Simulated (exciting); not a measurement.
# Electron–core-hole interaction in the K L₂,₃ spectrum of KBr, part 2 of 3

Wanted: the near-edge spectrum and the bound core excitons at the K L₂,₃ edge of KBr.

exciting sodium; X-ray absorption, core-level Bethe-Salpeter equation, exchange and statically screened direct term, Tamm-Dancoff, all-electron LAPW+lo PBE, spinor conduction states.

So far: The starting structure; The self-consistent potential; A richer basis for the empty states.

### 4. Screening, kernels and BSE for K atom 2

The absorber has 6 Br at 3.30 Å (octahedral, site symmetry m-3m).

File input.xml:

```
<input>
  <title>KBr</title>
  <structure speciespath="." autormt="false" epslat="1.0e-5">
    <crystal>
      <basevect>0.0000000000 6.2360962101 6.2360962101</basevect>
      <basevect>6.2360962101 0.0000000000 6.2360962101</basevect>
      <basevect>6.2360962101 6.2360962101 0.0000000000</basevect>
    </crystal>
    <species speciesfile="Br.xml" rmt="2.300">
      <atom coord="0.5000000000 0.5000000000 0.5000000000"/>
    </species>
    <species speciesfile="K.xml" rmt="2.464">
      <atom coord="0.0000000000 0.0000000000 0.0000000000"/>
    </species>
  </structure>
  <groundstate do="skip" xctype="GGA_PBE" ngridk="4 4 4" rgkmax="7" gmaxvr="14" nempty="8" swidth="0.001" maxscl="100" epsengy="1e-5">
    <spin spinorb="true"/>
  </groundstate>
  <xs xstype="BSE" ngridk="2 2 2" ngridq="2 2 2" vkloff="0.097 0.273 0.493" rgkmax="7" nempty="21" gqmax="4.5" lmaxapwwf="5" lmaxemat="3" broad="0.00919" tevout="true">
    <energywindow intv="9.699 10.761" points="346"/>
    <screening screentype="full" nempty="57"/>
    <BSE xas="true" xasspecies="2" xasatom="1" xasedge="L23" bsetype="singlet" nstlxas="1 34"/>
    <qpointset>
      <qpoint>0 0 0</qpoint>
    </qpointset>
    <plan>
      <doonly task="xsgeneigvec"/>
      <doonly task="writepmatxs"/>
      <doonly task="scrgeneigvec"/>
      <doonly task="scrwritepmat"/>
      <doonly task="screen"/>
      <doonly task="scrcoulint"/>
    </plan>
  </xs>
</input>
```

File input.xml for the exchange start (cutoff and plan only):

```
  gqmax="4.4"
  <plan>
    <doonly task="exccoulint"/>
  </plan>
```

File input.xml for the last start (plan only):

```
  <plan>
    <doonly task="bse"/>
  </plan>
```

Run with:

```console
$ OMP_NUM_THREADS=1 mpirun -n 8 exciting
$ OMP_NUM_THREADS=1 mpirun -n 8 exciting
$ OMP_NUM_THREADS=8 exciting
```

Numbers of over 12 decimals in the logs are rounded to 6 here.

The log of the run:

```text
| EXCITING SODIUM started for task xsgeneigvec ( 301)                          =
One-shot GS runs for BSE calculations
One-shot GS runs for k+qmt/2 grids
Info(xsgeneigvec): Generating eigenvectors for Q-point      1
Info(xsgeneigvec): Generation of eigenvectors finished
| EXCITING SODIUM started for task writepmatxs ( 320)                          =
Info(writepmatxs): Momentum matrix elements finished
| EXCITING SODIUM started for task scrgeneigvec ( 401)                         =
One-shot GS runs for BSE calculations
One-shot GS runs for k+qmt/2 grids
Info(xsgeneigvec): Generating eigenvectors for Q-point      1
Using screening GS parameters.
Info(xsgeneigvec): Generation of eigenvectors finished
| EXCITING SODIUM started for task scrwritepmat ( 420)                         =
Info(writepmatxs): Momentum matrix elements finished
Info(scrwritepmat): Momentum matrix elements for screening finished
| EXCITING SODIUM started for task screen ( 430)                               =
Info(screenlauncher): Calculating screening for unshifted q-grid.
Info(screenlauncher): Number of q points:       3
Info(screenlauncher): lowest (partially)  unoccupied state:     27
Info(screenlauncher): highest (partially) occupied state  :     26
Info(screenlauncher): number of occupied states considered:   26
Info(screenlauncher): number of unoccupied states considered:  116
Warning(genparidxran): number of processors exceeds size of set
  parallelization type : q
  size of set	       :      3
  number of processors :      8
Info(screenlauncher): Starting loop over q-points
Info(screenlauncher): Screening for unshifted q-grid finished
Info(screenlauncher): Screening finished
| EXCITING SODIUM started for task scrcoulint ( 440)                           =
Info(scrcoulintlauncher): Setting up screened Coulomb interaction matrix W.
Info(scrcoulintlauncher): Using momentum transfer vectors from list :   1 to  1
Info(scrcoulintlauncher): Calculating screened Coulomb interaction matrix W
Info(scrcoulintlauncher): Momentum transfer list index: iqmt=  1
Info(scrcoulintlauncher): Momentum transfer: vqmtl=   0.000   0.000   0.000
Info(scrcoulintlauncher): Calculating RR block of W
Info(scrcoulint): Inspecting occupations...
Info(setranges_modxs): Number of non-reduced k-points:        8
Info(setranges_modxs): Number of states considered:       70
Info(setranges_modxs): Number of (partially) occupied states:       10
Info(setranges_modxs): Highest (partially) occupied states:       26
Info(setranges_modxs): Number of (partially) unoccupied states:       44
Info(setranges_modxs): Lowest (partially) unoccupied states:       27
Info(scrcoulint): Selecting transitions...
Info(select_transitions): Inspecting transitions in the  band interval:
  lowest occupied state:   5
  highest occupied state:  10
  lowest unoccupied state:  27
  highest unoccupied state:  60
  Opening gap with a scissor of:      0.000/H      0.000/eV
Info(select_transitions): Number of participating transitions:    1632
Info(scrcoulint): Size of file SCCLI will be about     0.022325 GB
Info(scrcoulint): Using q-grid
Info(scrcoulint): Number of reduced q-points:      3
Info(scrcoulint): Number of non-reduced q-points:      8
Warning(genparidxran): number of processors exceeds size of set
  parallelization type : q
  size of set	       :      3
  number of processors :      8
Info(scrcoulint): Calculating W(G1,G2,qr) fourier coefficients
Info(scrcoulint): Calculating W matrix elements
Info(scrcoulintlauncher): Screened coulomb interaction finished for iqmt=   1
| EXCITING SODIUM started for task exccoulint ( 441)                           =
Info(exccoulintlauncher): Setting up exchange interaction matrix V.
Info(exccoulintlauncher): Using momentum transfer vectors from list :   1 to  1
Info(exccoulintlauncher):Calculating exchange interaction matrix V
Info(exccoulintlauncher): Momentum transfer list index: iqmt=  1
Info(exccoulintlauncher): Momentum transfer: vqmtl=   0.000   0.000   0.000
Info(exccoulintlauncher): Calculating RR block of V
Info(exccoulint): Inspecting occupations...
Info(setranges_modxs): Number of non-reduced k-points:        8
Info(setranges_modxs): Number of states considered:       70
Info(setranges_modxs): Number of (partially) occupied states:       10
Info(setranges_modxs): Highest (partially) occupied states:       26
Info(setranges_modxs): Number of (partially) unoccupied states:       44
Info(setranges_modxs): Lowest (partially) unoccupied states:       27
Info(exccoulint): Selecting transitions...
Info(select_transitions): Inspecting transitions in the  band interval:
  lowest occupied state:   5
  highest occupied state:  10
  lowest unoccupied state:  27
  highest unoccupied state:  60
  Opening gap with a scissor of:      0.000/H      0.000/eV
Info(select_transitions): Number of participating transitions:    1632
Info(exccoulint): Size of file EXCLI will be about     0.022325 GB
Info(exccoulint): Generating plane wave matrix elements for momentum transfer iqmt=   1
  Timing (in seconds)	   :    2151.983
Info(exccoulint): Generating V matrix elements
Info(exccoulint): Zeroing Coulomb potential at G+qmt index:  1
Info(exccoulintlauncher): Exchange interaction finished for iqmt=   1
| EXCITING SODIUM started for task bse ( 445)                                  =
Info(bselauncher): Init time:    0.368359
Info(bselauncher): Setting up and diagonalizing BSE Hamiltonian.
Info(bselauncher): Using momentum transfer vectors from list :   1 to  1
Info(bselauncher): Distributing qmt-points over   1 processes.
Info(bselauncher): BSE type: singlet
Info(bselauncher): Momentum transfer list index: iqmt=  1
Info(bselauncher): Momentum transfer: vqmtl=   0.000   0.000   0.000
Info(bse): Inspecting occupations...
Info(setranges_modxs): Number of non-reduced k-points:        8
Info(setranges_modxs): Number of states considered:       70
Info(setranges_modxs): Number of (partially) occupied states:       10
Info(setranges_modxs): Highest (partially) occupied states:       26
Info(setranges_modxs): Number of (partially) unoccupied states:       44
Info(setranges_modxs): Lowest (partially) unoccupied states:       27
Info(select_transitions): Inspecting transitions in the  band interval:
  lowest occupied state:   5
  highest occupied state:  10
  lowest unoccupied state:  27
  highest unoccupied state:  60
  Opening gap with a scissor of:      0.000/H      0.000/eV
Info(select_transitions): Number of participating transitions:    1632
Info(bse): Selecting transitions...
Info(bse):bsegap (eV):   276.919041
Info(bse): Assembling BSE matrix
  RR/RA blocks of global BSE-Hamiltonian:
  Size of the Hamiltonian:    1632
  Number of k-points:       8
  Distributing matrix to   1 processes
  Local matrix shape   1632 x  1632
Info(bse): max local RAM needed for BSE matrices ~     0.039688 GB
Info(setup_bse_block): Setting up RR part of hamiltonian
Info(setup_bse_block): Singlet spin state
Info(bse): Diagonalizing RR Hamiltonian (TDA)
Info(bse): Invoking Lapack routine ZHEEVR
      1632 eigen solutions found in the interval:
         i1=       1 i2=    1632
Info(bse): Writing excition energies and oscillator strengths to text file.
Info(makespectrum_dist): Making spectrum using formula for coupling with time reversed AR basis.
Info(makespectrum_dist): Using formalism for vanishing momentum transfer.
Info(writederived): Writing quantities derived from the macroscopic dielectric function.
Info(bselauncher): Spectrum finished for iqmt=  1
Info(bselauncher): All done for BSE type singlet
```

Run time: 37 min. Hardware: 8 MPI ranks of Intel Xeon 6975P-C (Granite Rapids), shared host.

WARNINGS.OUT says: Warning(modbse): BSE calculation of spin-unpolarized systems is experimental.

Wall time by task: xsgeneigvec 3.3 s, writepmatxs 2.6 s, scrgeneigvec 2.6 s, scrwritepmat 1.7 s, screen 27 s, scrcoulint 13 s, exccoulint 36 min, bse 1.8 s.

The K L₂,₃ spectrum of K atom 2 (energy from the Kohn–Sham onset, core level to the lowest empty state found on the meshes used, 275.92 eV; the ground-state mesh sets it, and the shifted mesh has its lowest transition 1.00 eV above it; Im ε scaled to the maximum of the singlet run; cut below the end of the band set):

```csv
E (eV),Im ε
-4.25,0.01
-4.00,0.02
-3.75,0.02
-3.50,0.03
-3.25,0.04
-3.00,0.05
-2.75,0.09
-2.50,0.16
-2.25,0.30
-2.00,0.42
-1.75,0.64
-1.50,1.00
-1.25,0.56
-1.00,0.25
-0.75,0.14
-0.50,0.10
-0.25,0.09
0.00,0.10
0.25,0.13
0.50,0.24
0.75,0.40
1.00,0.47
1.25,0.69
1.50,0.49
1.75,0.29
2.00,0.18
2.25,0.11
2.50,0.09
2.75,0.08
3.00,0.08
3.25,0.07
3.50,0.07
3.75,0.08
4.00,0.08
4.25,0.08
4.50,0.09
4.75,0.09
5.00,0.08
5.25,0.07
5.50,0.06
5.75,0.05
6.00,0.05
6.25,0.04
6.50,0.04
6.75,0.04
7.00,0.04
7.25,0.05
7.50,0.07
7.75,0.07
8.00,0.06
8.25,0.05
8.50,0.04
8.75,0.04
9.00,0.03
9.25,0.03
9.50,0.03
9.75,0.04
10.00,0.05
10.25,0.06
10.50,0.09
10.75,0.08
11.00,0.06
11.25,0.06
11.50,0.06
11.75,0.05
12.00,0.04
12.25,0.03
12.50,0.03
12.75,0.03
13.00,0.04
13.25,0.04
13.50,0.04
13.75,0.04
14.00,0.03
14.25,0.03
14.50,0.03
```

Maxima (height): -1.5 eV (1.00), 1.3 eV (0.71) and 10.6 eV (0.09).

The Hamiltonian has 1632 rows. The lowest groups of eigenvalues and the brightest ones, on the scale above (the program counts from the shifted mesh's onset, 1.00 eV higher). Core spinors bring spin-forbidden partners, so dark means forbidden by spin or by symmetry, and the shifted mesh splits states that symmetry would keep together:

```csv
energy (eV),states within 10 meV,relative strength
-2.464,1,dark
-2.434,1,0.012
-2.398,2,0.053
-2.347,4,4.8e-4
-2.337,3,0.010
-2.306,2,4.4e-4
-1.540,1,0.96
-1.516,1,0.88
-1.476,1,1.00
0.721,3,0.46
1.224,2,0.49
1.259,2,0.65
1.304,1,0.40
```

### 5. Independent particles

Edit input.xml of step 4 so:

```diff
@@ -21,3 +21,3 @@
     <screening screentype="full" nempty="57"/>
-    <BSE xas="true" xasspecies="2" xasatom="1" xasedge="L23" bsetype="singlet" nstlxas="1 34"/>
+    <BSE xas="true" xasspecies="2" xasatom="1" xasedge="L23" bsetype="IP" nstlxas="1 34"/>
     <qpointset>
@@ -26,8 +26,3 @@
     <plan>
-      <doonly task="xsgeneigvec"/>
-      <doonly task="writepmatxs"/>
-      <doonly task="scrgeneigvec"/>
-      <doonly task="scrwritepmat"/>
-      <doonly task="screen"/>
-      <doonly task="scrcoulint"/>
+      <doonly task="bse"/>
     </plan>
```

Run with:

```console
$ OMP_NUM_THREADS=8 exciting
```

The log of the run:

```text
| EXCITING SODIUM started for task bse ( 445)                                  =
Info(bselauncher): Init time:    0.387332
Info(bselauncher): Setting up and diagonalizing BSE Hamiltonian.
Info(bselauncher): Using momentum transfer vectors from list :   1 to  1
Info(bselauncher): Distributing qmt-points over   1 processes.
Info(bselauncher): BSE type: IP
Info(bselauncher): Momentum transfer list index: iqmt=  1
Info(bselauncher): Momentum transfer: vqmtl=   0.000   0.000   0.000
Info(bse): Inspecting occupations...
Info(setranges_modxs): Number of non-reduced k-points:        8
[...]
highest unoccupied state:  60
  Opening gap with a scissor of:      0.000/H      0.000/eV
Info(select_transitions): Number of participating transitions:    1632
Info(bse): Selecting transitions...
Info(bse):bsegap (eV):   276.919041
Info(bse): IP requested, nothing much to do
Info(bse): Writing excition energies and oscillator strengths to text file.
Info(makespectrum_dist): Making spectrum using formula for coupling with time reversed AR basis.
Info(makespectrum_dist): Using formalism for vanishing momentum transfer.
Info(writederived): Writing quantities derived from the macroscopic dielectric function.
Info(bselauncher): Spectrum finished for iqmt=  1
Info(bselauncher): All done for BSE type IP
```

Elapsed: 1.5 s, on 8 threads.

Maxima (height): 5.5 eV (0.27), 6.0 eV (0.21), 6.7 eV (0.29), 7.7 eV (0.31) and 9.7 eV (0.30); 2 lower ones aren't listed. Against the singlet run the r.m.s. difference is 110 %. Moving the earlier curve by +6.7 eV leaves 66 %. The highest maximum lies at 7.7 eV (0.31), against -1.5 eV (1.00).

### 6. Exchange alone

Edit input.xml of step 5 so:

```diff
@@ -21,3 +21,3 @@
     <screening screentype="full" nempty="57"/>
-    <BSE xas="true" xasspecies="2" xasatom="1" xasedge="L23" bsetype="IP" nstlxas="1 34"/>
+    <BSE xas="true" xasspecies="2" xasatom="1" xasedge="L23" bsetype="RPA" nstlxas="1 34"/>
     <qpointset>
```

Run with:

```console
$ OMP_NUM_THREADS=8 exciting
```

The log of the run:

```text
| EXCITING SODIUM started for task bse ( 445)                                  =
Info(bselauncher): Init time:    0.396303
Info(bselauncher): Setting up and diagonalizing BSE Hamiltonian.
Info(bselauncher): Using momentum transfer vectors from list :   1 to  1
Info(bselauncher): Distributing qmt-points over   1 processes.
Info(bselauncher): BSE type: RPA
Info(bselauncher): Momentum transfer list index: iqmt=  1
Info(bselauncher): Momentum transfer: vqmtl=   0.000   0.000   0.000
Info(bse): Inspecting occupations...
Info(setranges_modxs): Number of non-reduced k-points:        8
[...]
Info(setup_bse_block): Setting up RR part of hamiltonian
Info(setup_bse_block): Using RPA approximation
Info(bse): Diagonalizing RR Hamiltonian (TDA)
Info(bse): Invoking Lapack routine ZHEEVR
      1632 eigen solutions found in the interval:
         i1=       1 i2=    1632
Info(bse): Writing excition energies and oscillator strengths to text file.
Info(makespectrum_dist): Making spectrum using formula for coupling with time reversed AR basis.
Info(makespectrum_dist): Using formalism for vanishing momentum transfer.
Info(writederived): Writing quantities derived from the macroscopic dielectric function.
Info(bselauncher): Spectrum finished for iqmt=  1
Info(bselauncher): All done for BSE type RPA
```

It took 3 s on 8 threads.

Maxima (height): 5.5 eV (0.18), 6.9 eV (0.21), 8.0 eV (0.28), 9.9 eV (0.32) and 13.6 eV (0.28). Against the independent-particle run the r.m.s. difference is 29 %. The highest maximum lies at 9.9 eV (0.32), against 7.7 eV (0.31).

### 7. Direct term alone

Edit input.xml of step 6 so:

```diff
@@ -21,3 +21,3 @@
     <screening screentype="full" nempty="57"/>
-    <BSE xas="true" xasspecies="2" xasatom="1" xasedge="L23" bsetype="RPA" nstlxas="1 34"/>
+    <BSE xas="true" xasspecies="2" xasatom="1" xasedge="L23" bsetype="triplet" nstlxas="1 34"/>
     <qpointset>
```

Run with:

```console
$ OMP_NUM_THREADS=8 exciting
```

The log of the run:

```text
| EXCITING SODIUM started for task bse ( 445)                                  =
Info(bselauncher): Init time:    0.429246
Info(bselauncher): Setting up and diagonalizing BSE Hamiltonian.
Info(bselauncher): Using momentum transfer vectors from list :   1 to  1
Info(bselauncher): Distributing qmt-points over   1 processes.
Info(bselauncher): BSE type: triplet
Info(bselauncher): Momentum transfer list index: iqmt=  1
Info(bselauncher): Momentum transfer: vqmtl=   0.000   0.000   0.000
Info(bse): Inspecting occupations...
[...]
Info(setup_bse_block): Setting up RR part of hamiltonian
Info(setup_bse_block): Triplet spin state
Info(bse): Diagonalizing RR Hamiltonian (TDA)
Info(bse): Invoking Lapack routine ZHEEVR
      1632 eigen solutions found in the interval:
         i1=       1 i2=    1632
Info(bse): Writing excition energies and oscillator strengths to text file.
Info(makespectrum_dist): Making spectrum using formula for coupling with time reversed AR basis.
Info(makespectrum_dist): Using formalism for vanishing momentum transfer.
Info(writederived): Writing quantities derived from the macroscopic dielectric function.
Info(bselauncher): Spectrum finished for iqmt=  1
Info(bselauncher): All done for BSE type triplet
```

It took 3 s on 8 threads.

Maxima (height): -2.4 eV (1.15), 0.6 eV (0.49), 1.0 eV (0.42) and 10.6 eV (0.07). The spectrum differs from the singlet run by 85 % r.m.s. Moving the earlier curve by -0.6 eV leaves 42 %. The highest maximum lies at -2.4 eV (1.15), against -1.5 eV (1.00).

(Continued in part 3 of 3.)

[Banner, clock and machine lines of the logs are left out without a mark of their own.]

[Logs are printed without paths, hosts, clocks, repeated set-up lines and the standing remarks that a program may print on its own settings, such as how far it seeks lower states.]

[Hosts, paths, dates, database ids (printed as entryN), source tags and the programs' standing remarks are cut or masked in the printed files.]
